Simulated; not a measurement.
## Charge state +1 of V_O (site 2) in ZrO2 (Pca2_1)

One charge state (+1) of a vacancy in ZrO2 (Pca2_1), run in a cell of 96 host atoms with 1 O taken out.

Main program and level: unnamed code; plane-wave PAW DFT, PBEsol; relaxation and single points of a defect supercell at fixed charge in a uniform background.

## 1. The starting structure

The cell holds 95 atoms: 32 Zr and 63 O. Cell: a = 10.514 Å, b = 11.386 Å, c = 10.141 Å, α = 90.0°, β = 90.0°, γ = 62.5°. It derives from ZrO2 (space group Pca2_1). Nearest the centre at fractional (0.269, 0.731, 0.500): Zr4 at 2.13 Å, Zr32 at 2.13 Å, Zr29 at 2.24 Å, Zr1 at 2.25 Å, O41 at 2.53 Å, O33 at 2.54 Å, O9 at 2.54 Å, O90 at 2.66 Å. The cell carries charge +1.

Screening for the image-charge correction: ε∞ = (5.41, 5.73, 5.43), ε0 = (22.67, 29.02, 27.41), from a response run on this crystal (DFPT, PBEsol) at that run's own cell.

The cell's shortest repeat is 10.1 Å.

The run is spin-polarised, with the moment locked to 1 μB.

## 2. Relaxing the atoms, PBEsol

Each atom starts 0.05 Å or so off its site in a random direction. Forces are taken at one point at (¼, ¼, ¼). The cell holds 1 electron fewer than the neutral one, with a uniform background that keeps it neutral on the whole. The electron count is odd, so at least one spin is unpaired; this run locks the moment at 1 μB.

qp1_M1.relax/input.yaml

```yaml
crystal:
  lattice:
    - [5.25687232, 0.0, 0.0]
    - [5.25687232, 10.1001496, 0.0]
    - [0.0, 0.0, 5.07055471]
  atoms:
    - { symbol: Zr, position: [0.16486166, 0.86641349, 0.74732522] }
    - { symbol: Zr, position: [0.66486166, 0.36641349, 0.74732522] }
    - { symbol: Zr, position: [0.39768863, 0.13358651, 0.74732522] }
    - { symbol: Zr, position: [0.89768863, 0.63358651, 0.74732522] }
    - { symbol: Zr, position: [0.33513834, 0.63358651, 0.24732522] }
    - { symbol: Zr, position: [0.83513834, 0.13358651, 0.24732522] }
    - { symbol: Zr, position: [0.10231137, 0.36641349, 0.24732522] }
    - { symbol: Zr, position: [0.60231137, 0.86641349, 0.24732522] }
    - { symbol: O, position: [0.500915, 0.73094175, 0.50007719] }
    - { symbol: O, position: [1.000915, 0.23094175, 0.50007719] }
    - { symbol: O, position: [0.40211746, 0.96502243, 0.60859858] }
    - { symbol: O, position: [0.90211746, 0.46502243, 0.60859858] }
    - { symbol: O, position: [0.33216231, 0.53497757, 0.60859858] }
    - { symbol: O, position: [0.83216231, 0.03497757, 0.60859858] }
    - { symbol: O, position: [0.4627985, 0.26905825, 0.50007719] }
    - { symbol: O, position: [0.9627985, 0.76905825, 0.50007719] }
    - { symbol: O, position: [0.16783769, 0.96502243, 0.10859858] }
    - { symbol: O, position: [0.66783769, 0.46502243, 0.10859858] }
    - { symbol: O, position: [-0.000915, 0.76905825, 7.719e-05] }
    - { symbol: O, position: [0.499085, 0.26905825, 7.719e-05] }
    - { symbol: O, position: [0.09788254, 0.53497757, 0.10859858] }
    - { symbol: O, position: [0.59788254, 0.03497757, 0.10859858] }
    - { symbol: O, position: [0.0372015, 0.23094175, 7.719e-05] }
    - { symbol: O, position: [0.5372015, 0.73094175, 7.719e-05] }
  supercell: [2, 1, 2]
  defects: [{ vacancy: 47 }]
total_charge: 1
basis:
  ecutwfc: 420
  xc_grid: 2
hamiltonian:
  xc: pbesol
  pseudopotentials: { kind: paw, paw: { folder: soft_1 }, xc_functional: pbe }
kpoints:
  mp_grid: { grid: [1, 1, 1], shift: [0.25, 0.25, 0.25] }
magnetization:
  spin_polarized: true
  initial_magnetization: 1
  spin_locking: { lock_magnetization: hard }
scf:
  occupations: { method: fixed }
  max_iter: 60
output:
  forces: true
  charged_corrections:
    epsilon: [5.41, 5.73, 5.43]
    static_epsilon: [22.67, 29.02, 27.41]
relax:
  f_tol: 0.02
  max_steps: 80
  random_displacement: { amplitude: 0.05, seed: 4618 }
checkpoint:
  write: "../qp1_M1.relax.run"
  compress: false
  write_wavefunctions: true
  write_every: 100000
```

The run is started by

```
> dft run input.yaml --threads 8 --pin off --max-ram 15073MiB --backend cpu --events-out ev --progress --plain --runs-dir out
```

Numbers of over 12 decimals in the logs are rounded to 6 here.

The program printed:

```text
[... repeated set-up lines and file paths are left out, and long positions are rounded to six places ...]
Engine: dft, aarch64-unknown-linux-gnu
Pseudopotentials: kind: paw
Pseudopotential: Zr, paw, valence charge 12, recommended cutoff 420 eV (normal), soft_1/Zr.paw
Pseudopotential: O, paw, valence charge 6, recommended cutoff 420 eV (normal), soft_1/O.paw
Functional definition: PBEsol
  exchange = pbesol_x
  correlation = pbesol_c
Crystal: 95 atoms, lattice volume = 1076.888 Å³
Basis set: ecut = 420 eV, 21045 PW (Γ), exchange–correlation on 144×160×144 points (8 copies of the dense FFT grid, shifted against one another)
Bands: 476, of which v1, the nominal top of the filled ones, is band 381 counted from 1 (380 counted from 0)
Symmetry: 1 space group operations
k-points: 1
Non-local potential: Zr, projectors of the file, l = 0: 3, l = 1: 2, l = 2: 2, l = 3: 1
Non-local potential: O, projectors of the file, l = 0: 2, l = 1: 2, l = 2: 1
PAW form: soft (Blöchl's): semilocal exchange-correlation on the pseudo side does not see the compensation charge
PAW frozen core: Zr, regenerated for the run's functional, and the local potential with it (the file was generated under x = pbe(κ = 0.804, μ = 0.219515), c = pbe(β = 0.066725))
PAW frozen core: O, regenerated for the run's functional, and the local potential with it (the file was generated under x = pbe(κ = 0.804, μ = 0.219515), c = pbe(β = 0.066725))
PAW one-centre angular grid: Zr, 590 points (default); XC on 64 Gauss nodes
PAW one-centre angular grid: O, 110 points (default); XC on 64 Gauss nodes
Initial density: superposition of atomic densities (chi_scale 0.1, normalization cell, long waves kept (reshape's long-wave potential 0.27 eV rms))
Starting moments: Σ|m| = 1 μB on 95 of 95 sites
Initial wavefunctions: pseudopotential atomic-orbital guess
Functional: x = pbesol(κ = 0.804, μ = 0.123457), c = pbesol(β = 0.046)
SCF iter   1: F=—  HF=-167633.516419 eV  |F-HF|=—  |Δ(HF+E_count)|=         —  Δρ=2.71e-2 (↑2.67e-2 ↓2.71e-2)  dr2=2.69e1  dr2_m=5.93e-2  M=1.000 μB ∫|m|=1.056 μB  β_m=0.30  ethr=3.10e-3  ⟨swp⟩=4.0  Hψ=2906  notcnv=0  defer=184
preconditioner: auto → Resta (q_TF=auto, 2.575 Å⁻¹)  ε∞=4.2  [insulator: Δε(μ)=0.939 eV  Ē_g=16.716 eV  n_scr=320 (ndim 8)  ℏωp=29.9 eV  f_vac=0.000  ε∞_Penn≈4.2]
spin=Collinear: Resta preconditioning applied to the charge; magnetization (m = ρ↑ − ρ↓) channel mixes plain (no charge-response kernel on spin).
SCF iter   2: F=—  HF=-167632.036043 eV  |F-HF|=—  |Δ(HF+E_count)|=    1.48e0  Δρ=1.99e-2 (↑1.97e-2 ↓1.99e-2)  dr2=1.38e1  dr2_m=3.37e-2  M=1.000 μB ∫|m|=1.052 μB  β_m=0.65  ethr=3.10e-3  ⟨swp⟩=2.0  Hψ=1021  notcnv=0  defer=186
SCF iter   3: F=—  HF=-167631.052813 eV  |F-HF|=—  |Δ(HF+E_count)|=   9.83e-1  Δρ=6.10e-3 (↑5.92e-3 ↓6.10e-3)  dr2=1.70e0  dr2_m=8.50e-4  M=1.000 μB ∫|m|=1.050 μB  β_m=0.60  ethr=1.81e-3  ⟨swp⟩=3.0  Hψ=1165  notcnv=0  defer=187
SCF iter   4: F=—  HF=-167630.826543 eV  |F-HF|=—  |Δ(HF+E_count)|=   2.26e-1  Δρ=1.75e-3 (↑1.75e-3 ↓1.75e-3)  dr2=1.02e-1  dr2_m=1.51e-4  M=1.000 μB ∫|m|=1.042 μB  β_m=0.76  ethr=2.23e-4  ⟨swp⟩=2.5  Hψ=1401  notcnv=0  defer=187
SCF iter   5: F=—  HF=-167630.874354 eV  |F-HF|=—  |Δ(HF+E_count)|=   4.78e-2  Δρ=8.78e-4 (↑8.72e-4 ↓8.78e-4)  dr2=2.79e-2  dr2_m=1.71e-5  M=1.000 μB ∫|m|=1.038 μB  β_m=0.71  ethr=1.35e-5  ⟨swp⟩=2.5  Hψ=1306  notcnv=0  defer=187
SCF iter   6: F=—  HF=-167630.874850 eV  |F-HF|=—  |Δ(HF+E_count)|=   4.96e-4  Δρ=3.73e-4 (↑3.58e-4 ↓3.73e-4)  dr2=4.62e-3  dr2_m=3.85e-6  M=1.000 μB ∫|m|=1.037 μB  β_m=0.68  ethr=3.67e-6  ⟨swp⟩=2.5  Hψ=1282  notcnv=0  defer=187
SCF iter   7: F=—  HF=-167630.877106 eV  |F-HF|=—  |Δ(HF+E_count)|=   2.26e-3  Δρ=9.27e-5 (↑9.15e-5 ↓9.27e-5)  dr2=2.80e-4  dr2_m=4.95e-7  M=1.000 μB ∫|m|=1.037 μB  β_m=0.83  ethr=6.07e-7  ⟨swp⟩=2.0  Hψ=1311  notcnv=0  defer=187
SCF iter   8: F=—  HF=-167630.877391 eV  |F-HF|=—  |Δ(HF+E_count)|=   2.85e-4  Δρ=3.47e-5 (↑3.44e-5 ↓3.47e-5)  dr2=4.55e-5  dr2_m=2.84e-8  M=1.000 μB ∫|m|=1.037 μB  β_m=0.78  ethr=3.67e-8  ⟨swp⟩=2.0  Hψ=1183  notcnv=0  defer=187
SCF iter   9: F=—  HF=-167630.877399 eV  |F-HF|=—  |Δ(HF+E_count)|=   7.86e-6  Δρ=1.70e-5 (↑1.68e-5 ↓1.70e-5)  dr2=1.06e-5  dr2_m=6.67e-9  M=1.000 μB ∫|m|=1.037 μB  β_m=0.70  ethr=1.31e-9  ⟨swp⟩=4.0  Hψ=2696  notcnv=0
SCF iter  10: F=-167630.877399 eV  HF=-167630.877399 eV  |F-HF|=1.77e-7  |Δ(HF+E_count)|=   2.35e-7  Δρ=3.85e-6 (↑3.85e-6 ↓3.84e-6)  dr2=5.51e-7  dr2_m=1.67e-9  M=1.000 μB ∫|m|=1.037 μB  ethr=1.31e-9  ⟨swp⟩=3.0  Hψ=2100  notcnv=0
SCF 1 converged in 10 iterations: F = -167630.877399 eV  dr2 = 5.51e-7
  greatest PAW one-centre occupation: 0.996 electrons in one spin orbital (limit 2), on the Zr atom at site 1 (counted from 0), in its partial waves of l = 0
relax step   1: F+E_penalty+E_count = -167630.87739897 eV  Δ(F+E_penalty+E_count) = +0.000e0 eV  max|allowed force component| = 3.037e0 eV/Å  Δτ_max = 0.0000 Å  (10 SCF iters, dr2 threshold 1.00e-5 eV, accepted)
[... the SCF cycles and remarks between the steps are left out from here to the last step ...]
relax step   2: F+E_penalty+E_count = -167632.77805279 eV  Δ(F+E_penalty+E_count) = -1.901e0 eV  max|allowed force component| = 1.188e0 eV/Å  Δτ_max = 0.1946 Å  (7 SCF iters, dr2 threshold 1.00e-4 eV, accepted)
relax step   3: F+E_penalty+E_count = -167633.51824070 eV  Δ(F+E_penalty+E_count) = -7.402e-1 eV  max|allowed force component| = 1.300e-1 eV/Å  Δτ_max = 0.0926 Å  (6 SCF iters, dr2 threshold 8.82e-5 eV, accepted)
relax step   4: F+E_penalty+E_count = -167633.53245977 eV  Δ(F+E_penalty+E_count) = -1.422e-2 eV  max|allowed force component| = 9.963e-2 eV/Å  Δτ_max = 0.0755 Å  (7 SCF iters, dr2 threshold 1.06e-6 eV, accepted)
relax step   5: F+E_penalty+E_count = -167633.53534816 eV  Δ(F+E_penalty+E_count) = -2.888e-3 eV  max|allowed force component| = 1.062e-1 eV/Å  Δτ_max = 0.0440 Å  (7 SCF iters, dr2 threshold 6.20e-7 eV, accepted)
relax step   6: F+E_penalty+E_count = -167633.53790639 eV  Δ(F+E_penalty+E_count) = -2.558e-3 eV  max|allowed force component| = 1.669e-2 eV/Å  Δτ_max = 0.0232 Å  (5 SCF iters, dr2 threshold 6.62e-6 eV, accepted)
iter 1 solved again at ethr=9.35e-11 eV; its pass at ethr=3.10e-3 eV (dr2=7.12e-7 eV) is discarded
SCF iter   1: F=—  HF=-167633.537907 eV  |F-HF|=—  |Δ(HF+E_count)|=         —  Δρ=4.69e-6 (↑4.58e-6 ↓4.69e-6)  dr2=7.12e-7  dr2_m=3.41e-9  M=1.000 μB ∫|m|=1.034 μB  β_m=0.30  ethr=9.35e-11  ⟨swp⟩=1.0  Hψ=2317  notcnv=0  defer=176
SCF iter   2: F=—  HF=-167633.537907 eV  |F-HF|=—  |Δ(HF+E_count)|=   3.32e-9  Δρ=2.66e-6 (↑2.57e-6 ↓2.66e-6)  dr2=2.32e-7  dr2_m=2.08e-9  M=1.000 μB ∫|m|=1.034 μB  β_m=0.44  ethr=9.35e-11  ⟨swp⟩=2.0  Hψ=1019  notcnv=0  defer=176
SCF iter   3: F=-167633.537907 eV  HF=-167633.537907 eV  |F-HF|=3.56e-8  |Δ(HF+E_count)|=   8.44e-8  Δρ=1.32e-6 (↑1.24e-6 ↓1.32e-6)  dr2=6.62e-8  dr2_m=6.18e-10  M=1.000 μB ∫|m|=1.034 μB  ethr=1.31e-11  ⟨swp⟩=3.5  Hψ=2084  notcnv=0
SCF 7 converged in 3 iterations: F = -167633.537907 eV  dr2 = 6.62e-8
relax step   7: F+E_penalty+E_count = -167633.53790669 eV  Δ(F+E_penalty+E_count) = -2.999e-7 eV  max|allowed force component| = 1.671e-2 eV/Å  Δτ_max = 0.0000 Å  (3 SCF iters, accepted)
NSCF: frozen V_eff on 1 k-points
the band table was solved once a step of the walk had ended and its energy, with any forces and stress, was formed, with the checks that follow a solve (3870 applications of the Hamiltonian). They found nothing against the state; [...]
SCF converged after 3 iterations
Magnetization: 1.0000 μB (381.0000 up, 380.0000 down)
Absolute magnetization: 1.0384 μB (∫|ρ↑−ρ↓|, with the PAW one-centre terms)
Spin contamination: 0.0020 ħ² per cell (⟨S²⟩ above its minimum at these occupations)
Per-site moments (μB) at R_I (Å): [(0.030466, 0.822235), (0.0001521, 0.835877), (0.0003765, 0.839938), [... 92 left out ...]
Free energy (F): -167633.537907 eV
Harris-Foulkes:  -167633.537907 eV  (|F-HF|=3.56e-8)
Internal energy: -167633.537907 eV  (E = F + TS)
E sigma→0 (E₀):  -167633.537907 eV
Fermi energy:    13.257051 (↑ 13.257051, ↓ 10.930819) eV
--- Per-component energies (eV) ---
  E_band       = -2500.418270
  E_kinetic    = 20762.958926
  E_local      = -36977.001649  (includes V_loc(G=0)·N_el)
  E_nonlocal   = 5664.804260
  E_hartree    = 12707.926566
  E_xc         = -9419.864139
  E_vxc        = -11616.023399  (∫ρ·V_xc dr)
  E_paw        = -102979.071221  (= ΣΔE_a)
  E_vpaw       = -5751.053226  (= ΣTr[D̂ρ^β])
  E_aug_tail   = 0.048096  (compensation charges beyond the density's cutoff)
  E_ewald      = -57400.864957
  E_core_change = 7.526210  (= ΣΔE_core)
  E_smearing   = -0.000000  (= −TS)
  E_closure    = -0.000000  (closes the sum)
  E_deformation_potential = 21.083175  (in the stress; not in F)
  Σ components = -167633.537907   (vs F -167633.537907, Δ=0.00e0)
--- Forces (eV/Å), atoms counted from 1 ---
  atom   1  Zr     0.00179199    -0.00179481     0.00832881
  atom   2  Zr     0.00259523     0.00014093    -0.00115507
  [... 1 atom left out ...]
  atom   4  Zr    -0.00831758     0.00958750    -0.00297219
  [... 4 atoms left out ...]
  atom   9  O     -0.00655780    -0.01067942    -0.00838081
  [... 19 atoms left out ...]
  atom  29  Zr     0.00438302    -0.00065904    -0.00911062
  [... 2 atoms left out ...]
  atom  32  Zr     0.00299191     0.00778794    -0.01221659
  atom  33  O      0.00182957    -0.00405665     0.00180088
  [... 7 atoms left out ...]
  atom  41  O     -0.01067363     0.00369612     0.00164555
  [... 1 atom left out ...]
  atom  43  O     -0.01670792     0.00675679     0.00297569
  [... 46 atoms left out ...]
  atom  90  O      0.00983583    -0.00027167    -0.00139383
  [... 1 atom left out ...]
  atom  92  O     -0.00239964    -0.00193215     0.00539594
  [... 3 atoms left out ...]
  max |Σ_I F_I| component: 1.21e-4 eV/Å
--- Charged-cell corrections in eV (Makov–Payne, q = +1.000 e, ε = [22.670, 29.020, 27.410]) ---
  F (periodic)     = -167633.537907  (uncorrected; the corrections below are reported, never added to it)
  E_corr1          = +0.076570  (monopole, q²α_M/2ε̄L, of the cell on which ε is isotropic)
  F Makov-Payne    = -167633.461337  (F + E_corr1; no measured alignment; for a localised charge, not one spread in a band: unchecked)
  no potential alignment in this run, which stands beside a crystal: run the host's input off dft write-host-input, and read the two finished runs by dft place-levels (neither reads a slab, a wire or a sheet, whose cell leaves a vacuum)
--- Band table (eV) ---
  k-point 0 ↑: bands = ["-36.4024", "-36.3467", "-36.3413", "-36.3376", [... 468 left out ...] "17.8270", "17.8689", "17.9111", "17.9573"]
  k-point 0 ↓: bands = ["-36.3979", "-36.3425", "-36.3392", "-36.3346", [... 468 left out ...] "17.8339", "17.8905", "17.9348", "17.9849"]
--- Relaxed structure (7 steps of the walk, 7 accepted, 0 SCFs on fresh bases) ---
  F+E_penalty+E_count = -167633.53790669 eV   max|allowed force component| = 1.671e-2 eV/Å
  atoms:
    - { symbol: Zr, position: [0.075493, 0.873189, 0.372481] }
    - { symbol: Zr, position: [0.332128, 0.367194, 0.371696] }
    [... 1 atom left out ...]
    - { symbol: Zr, position: [0.455570, 0.630007, 0.370558] }
    [... 4 atoms left out ...]
    - { symbol: O, position: [0.251142, 0.728975, 0.263402] }
    [... 19 atoms left out ...]
    - { symbol: Zr, position: [0.164338, 0.625465, 0.632210] }
    [... 2 atoms left out ...]
    - { symbol: Zr, position: [0.304046, 0.873437, 0.628047] }
    - { symbol: O, position: [0.250561, 0.731636, 0.739599] }
    [... 7 atoms left out ...]
    - { symbol: O, position: [0.090616, 0.956898, 0.554649] }
    [... 1 atom left out ...]
    - { symbol: O, position: [0.013362, 0.761959, 0.500982] }
    [... 46 atoms left out ...]
    - { symbol: O, position: [0.494577, 0.770955, 0.500341] }
    [... 1 atom left out ...]
    - { symbol: O, position: [0.544139, 0.538735, 0.553272] }
    [... 3 atoms left out ...]
```

It took 3.2 min on 8 threads of Arm Neoverse V2, shared host; peak memory 5.5 GiB; 25 min of CPU time.

Step by step:

```tsv
step	energy less that of the first step (eV)	largest force component (eV/Å)
1	0.0000	3.0369
2	-1.9007	1.1876
3	-2.6408	0.1300
4	-2.6551	0.0996
5	-2.6579	0.1062
6	-2.6605	0.0167
7	-2.6605	0.0167
```

The atoms that moved most (Å, from the sites as typed, ahead of the random displacement, the mean shift of all atoms taken out):

```tsv
atom	dx	dy	dz	length
Zr29	-0.074	-0.083	0.088	0.142
O9	-0.001	-0.021	0.137	0.139
O43	0.111	-0.073	0.011	0.133
O42	0.042	0.087	-0.071	0.119
Zr32	0.070	0.070	0.046	0.109
O33	0.007	0.006	-0.104	0.105
O41	0.030	-0.083	0.005	0.088
Zr1	-0.035	0.068	-0.010	0.077
```

The largest force component ends at 0.0167 eV/Å, within the tolerance of 0.02 eV/Å. The energy fell by 2.66 eV, counted from the randomly displaced start.

The atoms nearest to the centre after the run:

```tsv
atom	distance (Å)
Zr4	2.196
Zr32	2.239
Zr1	2.320
Zr29	2.378
O9	2.408
O33	2.437
O41	2.446
O43	2.540
```

(Continued in part 2 of 2.)

[Logs are printed without paths, hosts, clocks, repeated set-up lines and the standing remarks that a program may print on its own settings, such as how far it seeks lower states.]

[Hosts, paths, dates, database ids (printed as entryN), source tags and the programs' standing remarks are cut or masked in the printed files.]

[A defect's name tells the site on which it was built; relaxed atoms can leave that site.]

[For some hosts the program warned that the k-mesh of the response run may be too coarse for force constants and the static dielectric constant; such warnings are not shown here.]
